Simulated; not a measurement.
# Charge state −1 of H_i (antibonding, by C) in C (Fd-3m)

How does the lattice of C (Fd-3m) respond to H_i (antibonding, by C) at charge −1, and which states lie at the filling edge? The model is a cell of 128 host atoms with 1 H put in.

Calculated with an electronic-structure code; plane-wave PAW DFT, PBEsol; relaxation and single points of a defect supercell at fixed charge in a uniform background.

### Step 1. Starting point

The cell holds 129 atoms: 128 C and 1 H. Cell: a = 10.052 Å, b = 10.052 Å, c = 10.052 Å, α = 60.0°, β = 60.0°, γ = 60.0°. It derives from C (space group Fd-3m). Nearest the centre at fractional (0.634, 0.455, 0.455): H129 at 0.00 Å, C85 at 1.10 Å, C86 at 1.57 Å, C78 at 1.57 Å, C84 at 1.57 Å, C117 at 1.74 Å, C115 at 1.74 Å, C109 at 1.74 Å. The cell carries charge −1.

Screening for the image-charge correction: ε∞ = 5.87, ε0 = 5.87, from a response run on this crystal (DFPT, PBEsol) at that run's own cell.

The cell's shortest repeat is 10.1 Å.

### Step 2. Relaxation, PBEsol

Each atom starts 0.05 Å or so off its site in a random direction: a symmetric start keeps its symmetry, and would miss off-centre moves and Jahn–Teller distortions. Forces are taken at one point at (¼, ¼, ¼). The cell holds 1 electron more than the neutral one, with a uniform background that keeps it neutral on the whole.

Contents of qm1.relax/input.yaml:

```yaml
crystal:
  lattice:
    - [0.0, 7.107606, 7.107606]
    - [7.107606, 0.0, 7.107606]
    - [7.107606, 7.107606, 0.0]
  atoms:
    - { symbol: C, position: [0.0, 0.0, 0.0] }
    - { symbol: C, position: [0.0625, 0.0625, 0.0625] }
[... 8 atom lines left out ...]
    - { symbol: C, position: [0.0, 0.25, 0.25] }
    - { symbol: C, position: [0.0625, 0.3125, 0.3125] }
    - { symbol: C, position: [0.0, 0.25, 0.5] }
[... 5 atom lines left out ...]
    - { symbol: C, position: [0.0, 0.5, 0.25] }
[... 26 atom lines left out ...]
    - { symbol: C, position: [0.3125, 0.3125, 0.5625] }
[... 1 atom line left out ...]
    - { symbol: C, position: [0.3125, 0.3125, 0.8125] }
[... 3 atom lines left out ...]
    - { symbol: C, position: [0.3125, 0.5625, 0.3125] }
    - { symbol: C, position: [0.25, 0.5, 0.5] }
    - { symbol: C, position: [0.3125, 0.5625, 0.5625] }
    - { symbol: C, position: [0.25, 0.5, 0.75] }
    - { symbol: C, position: [0.3125, 0.5625, 0.8125] }
[... 3 atom lines left out ...]
    - { symbol: C, position: [0.3125, 0.8125, 0.3125] }
    - { symbol: C, position: [0.25, 0.75, 0.5] }
    - { symbol: C, position: [0.3125, 0.8125, 0.5625] }
[... 9 atom lines left out ...]
    - { symbol: C, position: [0.5625, 0.0625, 0.8125] }
[... 3 atom lines left out ...]
    - { symbol: C, position: [0.5625, 0.3125, 0.3125] }
    - { symbol: C, position: [0.5, 0.25, 0.5] }
    - { symbol: C, position: [0.5625, 0.3125, 0.5625] }
    - { symbol: C, position: [0.5, 0.25, 0.75] }
    - { symbol: C, position: [0.5625, 0.3125, 0.8125] }
[... 1 atom line left out ...]
    - { symbol: C, position: [0.5625, 0.5625, 0.0625] }
    - { symbol: C, position: [0.5, 0.5, 0.25] }
    - { symbol: C, position: [0.5625, 0.5625, 0.3125] }
    - { symbol: C, position: [0.5, 0.5, 0.5] }
    - { symbol: C, position: [0.5625, 0.5625, 0.5625] }
    - { symbol: C, position: [0.5, 0.5, 0.75] }
    - { symbol: C, position: [0.5625, 0.5625, 0.8125] }
[... 1 atom line left out ...]
    - { symbol: C, position: [0.5625, 0.8125, 0.0625] }
    - { symbol: C, position: [0.5, 0.75, 0.25] }
    - { symbol: C, position: [0.5625, 0.8125, 0.3125] }
    - { symbol: C, position: [0.5, 0.75, 0.5] }
    - { symbol: C, position: [0.5625, 0.8125, 0.5625] }
[... 7 atom lines left out ...]
    - { symbol: C, position: [0.8125, 0.0625, 0.5625] }
[... 4 atom lines left out ...]
    - { symbol: C, position: [0.75, 0.25, 0.25] }
    - { symbol: C, position: [0.8125, 0.3125, 0.3125] }
    - { symbol: C, position: [0.75, 0.25, 0.5] }
    - { symbol: C, position: [0.8125, 0.3125, 0.5625] }
    - { symbol: C, position: [0.75, 0.25, 0.75] }
[... 2 atom lines left out ...]
    - { symbol: C, position: [0.8125, 0.5625, 0.0625] }
    - { symbol: C, position: [0.75, 0.5, 0.25] }
    - { symbol: C, position: [0.8125, 0.5625, 0.3125] }
    - { symbol: C, position: [0.75, 0.5, 0.5] }
    - { symbol: C, position: [0.8125, 0.5625, 0.5625] }
[... 4 atom lines left out ...]
    - { symbol: C, position: [0.75, 0.75, 0.25] }
[... 5 atom lines left out ...]
    - { symbol: H, position: [0.634029, 0.455324, 0.455324] }
  host:
    repeats: [4, 4, 4]
    atoms:
      - { symbol: C, position: [0.0, 0.0, 0.0] }
      - { symbol: C, position: [0.25, 0.25, 0.25] }
total_charge: -1
basis:
  ecutwfc: 420
  xc_grid: 2
hamiltonian:
  xc: pbesol
kpoints:
  mp_grid: { grid: [1, 1, 1], shift: [0.25, 0.25, 0.25] }
scf:
  occupations: { method: fixed }
  max_iter: 60
output:
  forces: true
  charged_corrections:
    epsilon: 5.87
    static_epsilon: 5.87
    defect_position: [0.634029, 0.455324, 0.455324]
relax:
  f_tol: 0.02
  max_steps: 80
  random_displacement: { amplitude: 0.05, seed: 636 }
checkpoint:
  write: "../qm1.relax.run"
  compress: false
  write_wavefunctions: true
  write_every: 100000
```

Run with:

```
> dft run input.yaml --threads 8 --pin off --max-ram 22609MiB --backend cpu --events-out ev --progress --plain --runs-dir out
```

Numbers of over 12 decimals in the logs are rounded to 6 here.

Log:

```text
[... repeated set-up lines and file paths are left out, and long positions are rounded to six places ...]
Engine: dft, aarch64-unknown-linux-gnu
Pseudopotentials: kind: paw
Pseudopotential: C, paw, valence charge 4, recommended cutoff 420 eV (normal), C.paw
Pseudopotential: H, paw, valence charge 1, recommended cutoff 420 eV (normal), H.paw
Functional definition: PBEsol
  exchange = pbesol_x
  correlation = pbesol_c
Crystal: 129 atoms, lattice volume = 718.125 Å³
Basis set: ecut = 420 eV, 14163 PW (Γ), exchange–correlation on 144×144×144 points (8 copies of the dense FFT grid, shifted against one another)
Bands: 386, of which v1, the nominal top of the filled ones, is band 257 counted from 1 (256 counted from 0)
Symmetry: 1 space group operations
k-points: 1
Non-local potential: C, projectors of the file, l = 0: 2, l = 1: 2, l = 2: 1
Non-local potential: H, projectors of the file, l = 0: 2, l = 1: 1
PAW form: soft (Blöchl's): semilocal exchange-correlation on the pseudo side does not see the compensation charge
PAW frozen core: C, regenerated for the run's functional, and the local potential with it (the file was generated under x = pbe(κ = 0.804, μ = 0.219515), c = pbe(β = 0.066725))
PAW one-centre angular grid: C, 110 points (default); XC on 64 Gauss nodes
PAW one-centre angular grid: H, 110 points (default); XC on 64 Gauss nodes
Initial density: superposition of atomic densities (neutral atoms scaled as one to the charged cell's electrons: chi_scale 0, normalization atom), corrected by the library's trained network
Initial wavefunctions: pseudopotential atomic-orbital guess
Functional: x = pbesol(κ = 0.804, μ = 0.123457), c = pbesol(β = 0.046)
SCF iter   1: F=—  HF=-31555.012686 eV  |F-HF|=—  |Δ(HF+E_count)|=         —  Δρ=1.76e-2  dr2=4.28e0  ethr=1.77e-3  ⟨swp⟩=5.0  Hψ=1310  notcnv=0  defer=121
preconditioner: auto → Resta (q_TF=auto, 2.580 Å⁻¹)  ε∞=4.4  [insulator: Δε(μ)=1.756 eV  Ē_g=17.096 eV  n_scr=180 (ndim 8)  ℏωp=31.4 eV  f_vac=0.000  ε∞_Penn≈4.4]
SCF iter   2: F=—  HF=-31554.090917 eV  |F-HF|=—  |Δ(HF+E_count)|=   9.22e-1  Δρ=7.08e-3  dr2=3.64e-1  ethr=8.32e-4  ⟨swp⟩=2.0  Hψ=399  notcnv=0  defer=125
SCF iter   3: F=—  HF=-31553.989426 eV  |F-HF|=—  |Δ(HF+E_count)|=   1.01e-1  Δρ=2.07e-3  dr2=2.03e-2  ethr=7.08e-5  ⟨swp⟩=3.0  Hψ=652  notcnv=0  defer=127
SCF iter   4: F=—  HF=-31553.986126 eV  |F-HF|=—  |Δ(HF+E_count)|=   3.30e-3  Δρ=5.13e-4  dr2=1.34e-3  ethr=3.95e-6  ⟨swp⟩=2.0  Hψ=524  notcnv=0  defer=127
SCF iter   5: F=—  HF=-31553.985395 eV  |F-HF|=—  |Δ(HF+E_count)|=   7.31e-4  Δρ=1.16e-4  dr2=6.32e-5  ethr=2.61e-7  ⟨swp⟩=3.0  Hψ=524  notcnv=0  defer=123
SCF iter   6: F=-31553.985411 eV  HF=-31553.985411 eV  |F-HF|=3.82e-7  |Δ(HF+E_count)|=   1.59e-5  Δρ=3.11e-5  dr2=4.05e-6  ethr=1.95e-9  ⟨swp⟩=4.0  Hψ=950  notcnv=0
SCF 1 converged in 6 iterations: F = -31553.985411 eV  dr2 = 4.05e-6
  greatest PAW one-centre occupation: 0.660 electrons in one spin orbital (limit 2), on the C atom at site 53 (counted from 0), in its partial waves of l = 0
relax step   1: F+E_penalty+E_count = -31553.98541101 eV  Δ(F+E_penalty+E_count) = +0.000e0 eV  max|allowed force component| = 4.564e0 eV/Å  Δτ_max = 0.0000 Å  (6 SCF iters, dr2 threshold 1.00e-5 eV, accepted)
[... the SCF cycles and remarks between the steps are left out from here to the last step ...]
relax step   2: F+E_penalty+E_count = -31560.76298001 eV  Δ(F+E_penalty+E_count) = -6.778e0 eV  max|allowed force component| = 2.439e0 eV/Å  Δτ_max = 0.1710 Å  (5 SCF iters, dr2 threshold 1.00e-4 eV, accepted)
relax step   3: F+E_penalty+E_count = -31562.52221484 eV  Δ(F+E_penalty+E_count) = -1.759e0 eV  max|allowed force component| = 8.972e-1 eV/Å  Δτ_max = 0.1301 Å  (5 SCF iters, dr2 threshold 1.00e-4 eV, accepted)
relax step   4: F+E_penalty+E_count = -31562.62583811 eV  Δ(F+E_penalty+E_count) = -1.036e-1 eV  max|allowed force component| = 1.943e-1 eV/Å  Δτ_max = 0.0660 Å  (5 SCF iters, dr2 threshold 1.00e-4 eV, accepted)
relax step   5: F+E_penalty+E_count = -31562.61978943 eV  Δ(F+E_penalty+E_count) = +6.049e-3 eV  max|allowed force component| = 5.398e-1 eV/Å  Δτ_max = 0.0564 Å  (5 SCF iters, dr2 threshold 2.36e-6 eV, rejected (line search))
relax step   6: F+E_penalty+E_count = -31562.63565762 eV  Δ(F+E_penalty+E_count) = -9.820e-3 eV  max|allowed force component| = 6.331e-2 eV/Å  Δτ_max = 0.0215 Å  (6 SCF iters, accepted)
relax step   7: F+E_penalty+E_count = -31562.63618218 eV  Δ(F+E_penalty+E_count) = -5.246e-4 eV  max|allowed force component| = 2.034e-2 eV/Å  Δτ_max = 0.0034 Å  (5 SCF iters, accepted)
SCF iter   1: F=—  HF=-31562.637011 eV  |F-HF|=—  |Δ(HF+E_count)|=         —  Δρ=8.84e-5  dr2=4.43e-5  ethr=9.39e-8  ⟨swp⟩=5.0  Hψ=670  notcnv=0  defer=120
SCF iter   2: F=—  HF=-31562.636236 eV  |F-HF|=—  |Δ(HF+E_count)|=   7.75e-4  Δρ=4.12e-5  dr2=6.92e-6  ethr=8.62e-9  ⟨swp⟩=2.0  Hψ=445  notcnv=0  defer=120
SCF iter   3: F=—  HF=-31562.636234 eV  |F-HF|=—  |Δ(HF+E_count)|=   2.23e-6  Δρ=8.57e-6  dr2=4.15e-7  ethr=1.35e-9  ⟨swp⟩=2.0  Hψ=455  notcnv=0  defer=120
SCF iter   4: F=-31562.636234 eV  HF=-31562.636234 eV  |F-HF|=1.10e-8  |Δ(HF+E_count)|=   1.02e-7  Δρ=2.01e-6  dr2=2.65e-8  ethr=1.95e-11  ⟨swp⟩=4.0  Hψ=962  notcnv=0
SCF 8 converged in 4 iterations: F = -31562.636234 eV  dr2 = 2.65e-8
relax step   8: F+E_penalty+E_count = -31562.63623393 eV  Δ(F+E_penalty+E_count) = -5.176e-5 eV  max|allowed force component| = 4.991e-3 eV/Å  Δτ_max = 0.0010 Å  (4 SCF iters, accepted)
NSCF: frozen V_eff on 1 k-points
the band table was solved once a step of the walk had ended and its energy, with any forces and stress, was formed, with the checks that follow a solve (1831 applications of the Hamiltonian). They found nothing against the state; [...]
SCF converged after 4 iterations
Free energy (F): -31562.636234 eV
Harris-Foulkes:  -31562.636234 eV  (|F-HF|=1.10e-8)
Internal energy: -31562.636234 eV  (E = F + TS)
E sigma→0 (E₀):  -31562.636234 eV
Fermi energy:    15.986065 eV
--- Per-component energies (eV) ---
  E_band       = 2298.347047
  E_kinetic    = 11900.009631
  E_local      = -7780.410569  (includes V_loc(G=0)·N_el)
  E_nonlocal   = 3431.964633
  E_hartree    = 1692.773134
  E_xc         = -6229.216498
  E_vxc        = -7758.926642  (∫ρ·V_xc dr)
  E_paw        = -12212.030525  (= ΣΔE_a)
  E_vpaw       = -879.835587  (= ΣTr[D̂ρ^β])
  E_aug_tail   = -0.000467  (compensation charges beyond the density's cutoff)
  E_ewald      = -22368.426437
  E_core_change = 2.700865  (= ΣΔE_core)
  E_smearing   = -0.000000  (= −TS)
  E_closure    = -0.000000  (closes the sum)
  E_deformation_potential = -21.845256  (in the stress; not in F)
  Σ components = -31562.636234   (vs F -31562.636234, Δ=0.00e0)
--- Forces (eV/Å), atoms counted from 1 ---
  atom   1  C     -0.00025145     0.00047905     0.00042306
  atom   2  C     -0.00046915    -0.00023775     0.00005783
  [... 75 atoms left out ...]
  atom  78  C      0.00003323     0.00044987     0.00001584
  [... 5 atoms left out ...]
  atom  84  C      0.00034582     0.00064636     0.00034821
  atom  85  C      0.00287576    -0.00023143     0.00047386
  atom  86  C     -0.00168762    -0.00097637    -0.00053893
  [... 22 atoms left out ...]
  atom 109  C      0.00023133     0.00086618     0.00058139
  atom 110  C      0.00008373    -0.00143847     0.00014144
  [... 4 atoms left out ...]
  atom 115  C      0.00038163     0.00024685     0.00103184
  atom 116  C      0.00022326    -0.00002873    -0.00188155
  atom 117  C      0.00070484     0.00060603     0.00056156
  [... 11 atoms left out ...]
  atom 129  H     -0.00499116     0.00006353    -0.00026821
  max |Σ_I F_I| component: 1.61e-5 eV/Å
--- Charged-cell corrections in eV (Makov–Payne, q = -1.000 e, ε = 5.870) ---
  F (periodic)     = -31562.636234  (uncorrected; the corrections below are reported, never added to it)
  E_corr1          = +0.395600  (monopole, q²α_M/2εL)
  F Makov-Payne    = -31562.240634  (F + E_corr1; no measured alignment; for a localised charge, not one spread in a band: unchecked)
  no potential alignment in this run, which stands beside a crystal: run the host's input off dft write-host-input, and read the two finished runs by dft place-levels (neither reads a slab, a wire or a sheet, whose cell leaves a vacuum)
--- Band table (eV) ---
  k-point 0: bands = ["-8.1114", "-7.2457", "-6.7299", "-6.6637", [... 378 left out ...] "24.4688", "24.4761", "24.4855", "24.4935"]
--- Relaxed structure (8 steps of the walk, 7 accepted, 0 SCFs on fresh bases) ---
  F+E_penalty+E_count = -31562.63623393 eV   max|allowed force component| = 4.991e-3 eV/Å
  atoms:
    - { symbol: C, position: [-0.000306, -0.000404, 0.000224] }
    - { symbol: C, position: [0.062272, 0.062150, 0.062779] }
    [... 75 atoms left out ...]
    - { symbol: C, position: [0.563868, 0.305475, 0.565491] }
    [... 5 atoms left out ...]
    - { symbol: C, position: [0.563867, 0.564864, 0.306101] }
    - { symbol: C, position: [0.538440, 0.486580, 0.487208] }
    - { symbol: C, position: [0.563652, 0.564615, 0.565245] }
    [... 22 atoms left out ...]
    - { symbol: C, position: [0.752246, 0.244514, 0.501551] }
    - { symbol: C, position: [0.813525, 0.310769, 0.564278] }
    [... 4 atoms left out ...]
    - { symbol: C, position: [0.752247, 0.500923, 0.245141] }
    - { symbol: C, position: [0.813526, 0.563651, 0.311396] }
    - { symbol: C, position: [0.752240, 0.501129, 0.501757] }
    [... 11 atoms left out ...]
    - { symbol: H, position: [0.673668, 0.441033, 0.441655] }
```

The job ended after 85 s (8 threads of Arm Neoverse V2, shared host; peak memory 1.9 GiB).

Step by step:

| step | energy less that of the first step (eV) | largest force component (eV/Å) |
| --- | --- | --- |
| 1 | 0.0000 | 4.5636 |
| 2 | -6.7776 | 2.4393 |
| 3 | -8.5368 | 0.8972 |
| 4 | -8.6404 | 0.1943 |
| 5 | -8.6344 | 0.5398 |
| 6 | -8.6502 | 0.0633 |
| 7 | -8.6508 | 0.0203 |
| 8 | -8.6508 | 0.0050 |

Relaxation step 5 was tried and not accepted.

The atoms that moved most (Å, from the sites as typed, ahead of the random displacement, the mean shift of all atoms taken out):

| atom | dx | dy | dz | length |
| --- | --- | --- | --- | --- |
| H129 | -0.195 | 0.182 | 0.182 | 0.323 |
| C85 | -0.183 | 0.180 | 0.180 | 0.313 |
| C54 | 0.075 | -0.068 | -0.068 | 0.122 |
| C84 | -0.025 | -0.038 | 0.029 | 0.054 |
| C78 | -0.025 | 0.029 | -0.038 | 0.054 |
| C86 | 0.038 | 0.025 | 0.025 | 0.052 |
| C117 | 0.024 | 0.026 | 0.026 | 0.044 |
| C115 | -0.025 | -0.021 | 0.025 | 0.041 |

The largest force component ends at 0.0050 eV/Å, within the tolerance of 0.02 eV/Å. The energy fell by 8.65 eV, counted from the randomly displaced start.

Neighbours of H129 at the end:

| atom | distance (Å) |
| --- | --- |
| C85 | 1.110 |
| C115 | 1.617 |
| C109 | 1.617 |
| C117 | 1.635 |
| C84 | 1.749 |
| C78 | 1.749 |
| C86 | 1.762 |
| C108 | 1.853 |
| C116 | 1.868 |
| C110 | 1.868 |

(Continued in part 2 of 2.)

[Logs are printed without paths, hosts, clocks, repeated set-up lines and the standing remarks that a program may print on its own settings, such as how far it seeks lower states.]

[Hosts, paths, dates, database ids (printed as entryN), source tags and the programs' standing remarks are cut or masked in the printed files.]

[A defect's name tells the site on which it was built; relaxed atoms can leave that site.]

[For some hosts the program warned that the k-mesh of the response run may be too coarse for force constants and the static dielectric constant; such warnings are not shown here.]
